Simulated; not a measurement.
# CsPbF3 (Pm-3m): phonons and vibrational spectra

Wanted: vibrations and spectra of CsPbF3 (Pm-3m); the cell is already relaxed. After the zone centre comes a 2×2×2 q mesh on a 6×6×6 k mesh.

Program: an electronic-structure code. Level of theory: DFT PBEsol, scalar-relativistic, plane waves, PAW; PAW set soft_1. Results are calculated unless marked as measured.

**1. Starting point**

It takes space group Pm-3m (No. 221, cubic). The conventional cell has a = 4.814 Å, b = 4.814 Å, c = 4.814 Å, α = 90.00°, β = 90.00°, γ = 90.00°. Cs has 12 F at 3.40 Å nearest. Nearest to Pb lie 6 F at 2.41 Å. Nearest to F lie 2 Pb at 2.41 Å and 4 Cs at 3.40 Å. Farther neighbours and most contacts between anions are not listed.

**2. Zone-centre response**

The cell comes from relaxations at this level that are not shown. The zone centre comes first: it holds the modes that light can see, as far as symmetry allows. The response to a homogeneous field gives the Born charges and the dielectric tensor, and its change with displacement the Raman tensors.

Contents of input.yaml:

```yaml
crystal:
  lattice:
    - [4.8142946559, 0.0, 0.0]
    - [0.0, 4.8142946559, 0.0]
    - [0.0, 0.0, 4.8142946559]
  atoms:
    - { symbol: Cs, position: [0.5, 0.5, 0.5] }
    - { symbol: Pb, position: [0.0, 0.0, 0.0] }
    - { symbol: F, position: [0.5, 0.0, 0.0] }
    - { symbol: F, position: [0.0, 0.5, 0.0] }
    - { symbol: F, position: [0.0, 0.0, 0.5] }
kpoints:
  mp_grid: { grid: [6, 6, 6] }
hamiltonian:
  xc: pbesol
  pseudopotentials: { kind: paw, paw: { folder: soft_1 }, xc_functional: pbe }
scf:
  occupations: { method: fixed }
output:
  eigenvalues: true
phonons:
  method: dfpt
  dielectric: true
  rigid_motions: translations
  raman: true
```

Command:

```console
$ dft run input.yaml --threads 4 --pin off --max-ram 10240MiB --backend cpu --events-out ev --progress --plain --runs-dir out
```

Numbers of over 12 decimals in the logs are rounded to 6 here.

The program printed:

```text
Engine: dft, aarch64-unknown-linux-gnu
Pseudopotentials: kind: paw
Pseudopotential: Cs, paw, valence charge 9, recommended cutoff 420 eV (normal), soft_1/Cs.paw
Pseudopotential: Pb, paw, valence charge 14, recommended cutoff 420 eV (normal), soft_1/Pb.paw
Pseudopotential: F, paw, valence charge 7, recommended cutoff 420 eV (normal), soft_1/F.paw
Functional definition: PBEsol
  exchange = pbesol_x
  correlation = pbesol_c
Crystal: 5 atoms, lattice volume = 111.583 Å³
Basis set: ecut = 420 eV, 2109 PW (Γ), exchange–correlation on 72×72×72 points (8 copies of the dense FFT grid, shifted against one another)
Bands: 27, of which v1, the nominal top of the filled ones, is band 22 counted from 1 (21 counted from 0)
Symmetry: 48 space group operations
k-points: 80 of 216 (irreducible under 2 space group operations, time reversal used)
Non-local potential: Cs, projectors of the file, l = 0: 3, l = 1: 2, l = 2: 2, l = 3: 2
Non-local potential: Pb, projectors of the file, l = 0: 2, l = 1: 2, l = 2: 2, l = 3: 1
Non-local potential: F, projectors of the file, l = 0: 2, l = 1: 2, l = 2: 1
PAW form: soft (Blöchl's): semilocal exchange-correlation on the pseudo side does not see the compensation charge
PAW frozen core: Cs, regenerated for the run's functional, and the local potential with it (the file was generated under x = pbe(κ = 0.804, μ = 0.219515), c = pbe(β = 0.066725))
PAW frozen core: Pb, regenerated for the run's functional, and the local potential with it (the file was generated under x = pbe(κ = 0.804, μ = 0.219515), c = pbe(β = 0.066725))
PAW frozen core: F, regenerated for the run's functional, and the local potential with it (the file was generated under x = pbe(κ = 0.804, μ = 0.219515), c = pbe(β = 0.066725))
PAW one-centre angular grid: Cs, 194 points (default); XC on 64 Gauss nodes
PAW one-centre angular grid: Pb, 590 points (default); XC on 64 Gauss nodes
PAW one-centre angular grid: F, 110 points (default); XC on 64 Gauss nodes
Initial density: superposition of atomic densities (chi_scale 0.1, normalization cell, long waves kept (reshape's long-wave potential 0.01 eV rms))
Initial wavefunctions: pseudopotential atomic-orbital guess
Functional: x = pbesol(κ = 0.804, μ = 0.123457), c = pbesol(β = 0.046)
SCF iter   1: F=—  HF=-19752.249077 eV  |F-HF|=—  |Δ(HF+E_count)|=         —  Δρ=1.25e-1  dr2=1.46e1  ethr=3.10e-3  ⟨swp⟩=4.8  Hψ=9373  notcnv=0  defer=188
preconditioner: auto → Resta (q_TF=auto, 2.336 Å⁻¹)  ε∞=3.6  [insulator: Δε(μ)=0.453 eV  Ē_g=14.206 eV  n_scr=26 (ndim 8)  ℏωp=22.8 eV  f_vac=0.011  ε∞_Penn≈3.6]
SCF iter   2: F=—  HF=-19749.097071 eV  |F-HF|=—  |Δ(HF+E_count)|=    3.15e0  Δρ=5.64e-2  dr2=2.36e0  ethr=3.10e-3  ⟨swp⟩=3.5  Hψ=5649  notcnv=0  defer=198
SCF iter   3: F=—  HF=-19748.584703 eV  |F-HF|=—  |Δ(HF+E_count)|=   5.12e-1  Δρ=1.46e-2  dr2=4.40e-1  ethr=3.10e-3  ⟨swp⟩=2.0  Hψ=4620  notcnv=0  defer=123
SCF iter   4: F=—  HF=-19748.454269 eV  |F-HF|=—  |Δ(HF+E_count)|=   1.30e-1  Δρ=4.75e-3  dr2=3.06e-2  ethr=1.00e-3  ⟨swp⟩=2.9  Hψ=4129  notcnv=0  defer=233
SCF iter   5: F=—  HF=-19748.450417 eV  |F-HF|=—  |Δ(HF+E_count)|=   3.85e-3  Δρ=9.67e-4  dr2=1.09e-3  ethr=6.96e-5  ⟨swp⟩=2.7  Hψ=3991  notcnv=0  defer=239
SCF iter   6: F=—  HF=-19748.450913 eV  |F-HF|=—  |Δ(HF+E_count)|=   4.96e-4  Δρ=2.36e-4  dr2=5.55e-5  ethr=2.48e-6  ⟨swp⟩=2.8  Hψ=3565  notcnv=0  defer=235
SCF iter   7: F=—  HF=-19748.450923 eV  |F-HF|=—  |Δ(HF+E_count)|=   9.39e-6  Δρ=2.85e-5  dr2=7.80e-7  ethr=1.26e-7  ⟨swp⟩=2.0  Hψ=3600  notcnv=0  defer=223
SCF iter   8: F=—  HF=-19748.450925 eV  |F-HF|=—  |Δ(HF+E_count)|=   1.81e-6  Δρ=7.25e-6  dr2=7.57e-8  ethr=1.77e-9  ⟨swp⟩=2.0  Hψ=3588  notcnv=0  defer=162
SCF iter   9: F=—  HF=-19748.450925 eV  |F-HF|=—  |Δ(HF+E_count)|=   2.24e-7  Δρ=2.37e-6  dr2=7.03e-9  ethr=1.72e-10  ⟨swp⟩=2.0  Hψ=3606  notcnv=0  defer=162
SCF iter  10: F=—  HF=-19748.450925 eV  |F-HF|=—  |Δ(HF+E_count)|=   8.27e-9  Δρ=3.27e-7  dr2=1.22e-10  ethr=1.60e-11  ⟨swp⟩=2.0  Hψ=3672  notcnv=0  defer=163
SCF iter  11: F=-19748.450925 eV  HF=-19748.450925 eV  |F-HF|=1.09e-11  |Δ(HF+E_count)|=  3.02e-10  Δρ=6.06e-8  dr2=3.36e-12  ethr=1.00e-12  ⟨swp⟩=13.9  Hψ=14615  notcnv=0
SCF 1 converged in 11 iterations: F = -19748.450925 eV  dr2 = 3.36e-12
  greatest PAW one-centre occupation: 0.985 electrons in one spin orbital (limit 2), on the Pb atom at site 1 (counted from 0), in its partial waves of l = 2
DFPT response loops at Γ: preconditioner auto → none (the input reference at scf.mixing.eps_inf says where Resta's filter doesn't serve); β = 0.50; Broyden in place of MSR1
── the response to a field inside a basis, on 8×8×8 k-points: an SCF that follows is theirs, and a resumed run solves both again ──
Bands: 23, of which v1, the nominal top of the filled ones, is band 22 counted from 1 (21 counted from 0)
k-points: 20
Initial density: handed on by an earlier stage of this run
Initial wavefunctions: pseudopotential atomic-orbital guess (no wavefunctions were taken with the density)
Eigensolver: Dense (20 Hₖ)
SCF iter   1: F=—  HF=-19748.438566 eV  |F-HF|=—  |Δ(HF+E_count)|=         —  Δρ=2.64e-4  dr2=1.72e-5  ethr=1.00e-1
preconditioner: auto → Resta (q_TF=auto, 2.336 Å⁻¹)  ε∞=3.7  [insulator: Δε(μ)=2.852 eV  Ē_g=14.190 eV  n_scr=26 (ndim 8)  ℏωp=23.3 eV  f_vac=0.066  ε∞_Penn≈3.7]
SCF iter   2: F=—  HF=-19748.438564 eV  |F-HF|=—  |Δ(HF+E_count)|=   2.10e-6  Δρ=9.25e-5  dr2=5.97e-6  ethr=3.90e-8
SCF iter   3: F=—  HF=-19748.438564 eV  |F-HF|=—  |Δ(HF+E_count)|=   2.26e-7  Δρ=5.30e-5  dr2=8.24e-7  ethr=1.36e-8
SCF iter   4: F=—  HF=-19748.438564 eV  |F-HF|=—  |Δ(HF+E_count)|=   3.09e-8  Δρ=2.89e-6  dr2=6.78e-9  ethr=1.87e-9
SCF iter   5: F=—  HF=-19748.438564 eV  |F-HF|=—  |Δ(HF+E_count)|=   2.30e-9  Δρ=4.33e-7  dr2=4.05e-10  ethr=1.54e-11
SCF iter   6: F=-19748.438564 eV  HF=-19748.438564 eV  |F-HF|=1.46e-11  |Δ(HF+E_count)|=  9.82e-11  Δρ=1.40e-7  dr2=2.99e-11  ethr=1.00e-12
SCF 1 converged in 6 iterations: F = -19748.438564 eV  dr2 = 2.99e-11
DFPT response loops at Γ: mixed as the last ones told, above
DFPT response loops at Γ: mixed as the last ones told, above
SCF converged after 11 iterations
Free energy (F): -19748.450925 eV
Harris-Foulkes:  -19748.450925 eV  (|F-HF|=1.09e-11)
Internal energy: -19748.450925 eV  (E = F + TS)
E sigma→0 (E₀):  -19748.450925 eV
Fermi energy:    5.576521 eV
--- Per-component energies (eV) ---
  E_band       = -220.320359
  E_kinetic    = 1026.732535
  E_local      = -3572.111627  (includes V_loc(G=0)·N_el)
  E_nonlocal   = 593.047819
  E_hartree    = 1395.935693
  E_xc         = -612.196388
  E_vxc        = -571.834760  (∫ρ·V_xc dr)
  E_paw        = -15809.068710  (= ΣΔE_a)
  E_vpaw       = -488.027897  (= ΣTr[D̂ρ^β])
  E_aug_tail   = 0.002092  (compensation charges beyond the density's cutoff)
  E_ewald      = -2771.126001
  E_core_change = 0.333662  (= ΣΔE_core)
  E_smearing   = -0.000000  (= −TS)
  E_closure    = 0.000000  (closes the sum)
  Σ components = -19748.450925   (vs F -19748.450925, Δ=0.00e0)
--- Band table (eV; the first three rows and the last of 80) ---
  k-point 0: bands = [... 18 lower, 1.9003, 2.0273, 2.0273, 2.0273, 9.9823, 10.2108, 10.2108, 11.8444, ... 1 higher]
  k-point 1: bands = [... 18 lower, 1.8874, 2.0075, 2.0075, 2.1424, 9.7935, 10.3607, 10.6007, 11.3970, ... 1 higher]
  k-point 2: bands = [... 18 lower, 1.8669, 1.9667, 1.9667, 2.9601, 9.1072, 10.6872, 11.0008, 11.0008, ... 1 higher]
  k-point 79: bands = [... 18 lower, 2.1952, 2.1952, 2.1952, 5.5765, 8.2028, 8.2028, 8.2028, 13.6671, ... 1 higher]
--- Phonons (Γ-DFPT): 4 representative perturbations + reference, on 80 of 216 k-points (Σ response iterations 14) ---
  k mesh reduced under 2 symmetry operations, with k and −k counted as one. Each operation leaves every solved perturbation unchanged. A smaller set is not considered because the run solves the response to a homogeneous field
  ASR residual: 6.088e-5 → 0.000e0 eV/Å²; symmetrization residual: 6.722e-6 eV/Å²
  ASR residual per site (eV/Å²): 2.70e-5 1.09e-5 6.09e-5 6.09e-5 6.09e-5
  Γ frequencies (cm⁻¹): -51.62 -51.62 -51.62 0.00 0.00 0.00 24.61 24.61 24.61 54.77 54.77 54.77 169.78 169.78 169.78
  ε∞ (high-frequency dielectric tensor):
        3.077604     0.000000     0.000000
        0.000000     3.077604     0.000000
        0.000000     0.000000     3.077604
  softest optical mode at Γ: -51.62 cm⁻¹; the repairs (sum rule, projections) moved no ω² at Γ by more than (1.52 cm⁻¹)²
  Born effective charges Z* (e; rows j = field, columns β = displacement):
    site 0:
         1.32215    0.00000   -0.00000
        -0.00000    1.32215    0.00000
         0.00000    0.00000    1.32215
    site 1:
         3.28968   -0.00000   -0.00000
         0.00000    3.28968    0.00000
         0.00000    0.00000    3.28968
    site 2:
        -3.17330    0.00000   -0.00000
         0.00000   -0.71926    0.00000
        -0.00000    0.00000   -0.71926
    site 3:
        -0.71926   -0.00000   -0.00000
        -0.00000   -3.17330    0.00000
         0.00000    0.00000   -0.71926
    site 4:
        -0.71926   -0.00000    0.00000
         0.00000   -0.71926    0.00000
         0.00000    0.00000   -3.17330
  Z* charge neutrality: 8.648e-4 e pre-enforcement
  solved inside a basis spanned on kpoints, on 8×8×8 k-points transformed towards the longest dipole: ε∞ is read to err by 7.7e-3, Z* by 1.7e-2 e (field_mesh: kpoints solves on kpoints); Z* is corrected for what the basis lacks
  Raman tensors (in the event stream and the table raman_tensors.tsv): an entry may err by 3.0e-3 Å², one of the second-order susceptibility by 1.8e-19 pm/V (basis, points and sum rule); their sum over the sites missed zero by 2.029e-20 Å² ahead of its enforcement
  optical modes at Γ without the LO–TO term, one row a degenerate level:
      ω (cm⁻¹)  modes    IR ((D/Å)²/amu)  static Raman (Å⁴/amu)  depolarisation
        -51.62      3             0.6404                 0.0000               —
         24.61      3             0.0000                 0.0000               —
         54.77      3             1.2346                 0.0000               —
        169.78      3            43.1048                 0.0000               —
  optical modes at Γ + LO–TO along q̂ = [1.0000, 0.0000, 0.0000]:
      ω (cm⁻¹)  modes    IR ((D/Å)²/amu)  static Raman (Å⁴/amu)  depolarisation
        -51.62      2             0.4269                 0.0000               —
        -48.57      1             0.0112                 0.0000               —
         24.61      3             0.0000                 0.0000               —
         54.77      2             0.8230                 0.0000               —
         59.93      1             0.0215                 0.0000               —
        169.78      2            28.7365                 0.0000               —
        347.92      1            14.9606                 0.0000               —
  optical modes at Γ + LO–TO along q̂ = [0.0000, 1.0000, 0.0000]:
      ω (cm⁻¹)  modes    IR ((D/Å)²/amu)  static Raman (Å⁴/amu)  depolarisation
        -51.62      2             0.4269                 0.0000               —
        -48.57      1             0.0112                 0.0000               —
         24.61      3             0.0000                 0.0000               —
         54.77      2             0.8230                 0.0000               —
         59.93      1             0.0215                 0.0000               —
        169.78      2            28.7365                 0.0000               —
        347.92      1            14.9606                 0.0000               —
  optical modes at Γ + LO–TO along q̂ = [0.0000, 0.0000, 1.0000]:
      ω (cm⁻¹)  modes    IR ((D/Å)²/amu)  static Raman (Å⁴/amu)  depolarisation
        -51.62      2             0.4269                 0.0000               —
        -48.57      1             0.0112                 0.0000               —
         24.61      3             0.0000                 0.0000               —
         54.77      2             0.8230                 0.0000               —
         59.93      1             0.0215                 0.0000               —
        169.78      2            28.7365                 0.0000               —
        347.92      1            14.9606                 0.0000               —
```

The job ended after 3 min (4 threads of Arm Neoverse V2, shared host; peak memory 1.6 GiB; 12 min of CPU time).

Numbers from this step:

* gap on the k-mesh: 2.626 eV
* volume per atom: 22.32 Å³
* sum-rule residual before enforcement: 6.09e-5 eV/Å²
* miss of the charge sum rule: 8.65e-4 e
* estimated error of the dielectric tensor: 0.007667
* estimated error of the Born charges: 0.01652 e
* point group: m-3m
* highest optical mode at the zone centre (no LO-TO term): 169.8 cm⁻¹
* lowest optical zone-centre mode: -51.62 cm⁻¹
* mean high-frequency dielectric constant: 3.078
* largest Born charge (third of the trace): 3.290 e
* top of the zone-centre spectrum with the field: 347.9 cm⁻¹

Without the LO-TO term. Patterns of degenerate modes are one choice out of their space. Modes at Γ, with each element's share of the kinetic energy (negative means imaginary):

```tsv
mode	frequency (cm⁻¹)	symmetry	Cs %	Pb %	F %
1	-51.6	T1u	20	0	80
2	-51.6	T1u	20	0	80
3	-51.6	T1u	20	0	80
4	0.0	acoustic	33	52	14
5	0.0	acoustic	33	52	14
6	0.0	acoustic	33	52	14
7	24.6	T2u	0	0	100
8	24.6	T2u	0	0	100
9	24.6	T2u	0	0	100
10	54.8	T1u	46	32	21
11	54.8	T1u	46	32	21
12	54.8	T1u	46	32	21
13	169.8	T1u	0	15	85
14	169.8	T1u	0	15	85
15	169.8	T1u	0	15	85
```

Displacements in mode 3 (-51.6 cm⁻¹), the largest set to 1:
```
Cs1 -0.09  0.04 -0.28
Pb2  0.01  0.00  0.02
F3  -0.10 -0.14  1.00
F4   0.31  0.04  1.00
F5   0.31 -0.14 -0.33
```

Displacements in mode 15 (169.8 cm⁻¹), the largest set to 1:
```
Cs1  0.00  0.01  0.01
Pb2  0.00 -0.13 -0.08
F3   0.00  0.19  0.11
F4   0.00  1.00  0.11
F5   0.00  0.19  0.58
```

Optical modes at the zone centre, without and with the macroscopic field of the longitudinal modes; each column is sorted by frequency, so a row need not hold one and the same mode. Modes with and without the field, by row:

```tsv
rank among optical modes	no field (cm⁻¹)	q along (1, 0, 0) (cm⁻¹)
1	-51.6	-51.6
2	-51.6	-51.6
3	-51.6	-48.6
4	24.6	24.6
5	24.6	24.6
6	24.6	24.6
7	54.8	54.8
8	54.8	54.8
9	54.8	59.9
10	169.8	169.8
11	169.8	169.8
12	169.8	347.9
```

Born charge (rows field, columns displacement) (e), principal values of the symmetric part by kind of site:

```tsv
atom	atoms with these values	low	middle	high	mean
Cs1	1	1.32	1.32	1.32	1.32
Pb2	1	3.29	3.29	3.29	3.29
F3	3	-3.17	-0.72	-0.72	-1.54
```

In full for Cs1:

```
1.32 0.00 0.00
0.00 1.32 0.00
0.00 0.00 1.32
```

High-frequency dielectric tensor:

```
3.08 0.00 0.00
0.00 3.08 0.00
0.00 0.00 3.08
```

Transverse modes; imaginary modes are left out. Lines of the infrared spectrum (strongest = 100):

```tsv
position (cm⁻¹)	label	relative intensity
25	T2u	0.0
55	T1u	2.9
170	T1u	100
```

Before it was imposed, the acoustic sum rule was missed by 6.1e-5 eV/Å² and the charge sum rule by 8.6e-4 e. Small misses are needed for a sound result but don't prove that mesh and cutoff are converged. The lowest optical mode is imaginary, 51.6i cm⁻¹, so the energy falls along it.

(Continued in part 2 of 2.)

[Logs are printed without paths, hosts, clocks, repeated set-up lines and the standing remarks that a program may print on its own settings, such as how far it seeks lower states.]

[Hosts, paths, dates, database ids (printed as entryN), source tags and the programs' standing remarks are cut or masked in the printed files.]
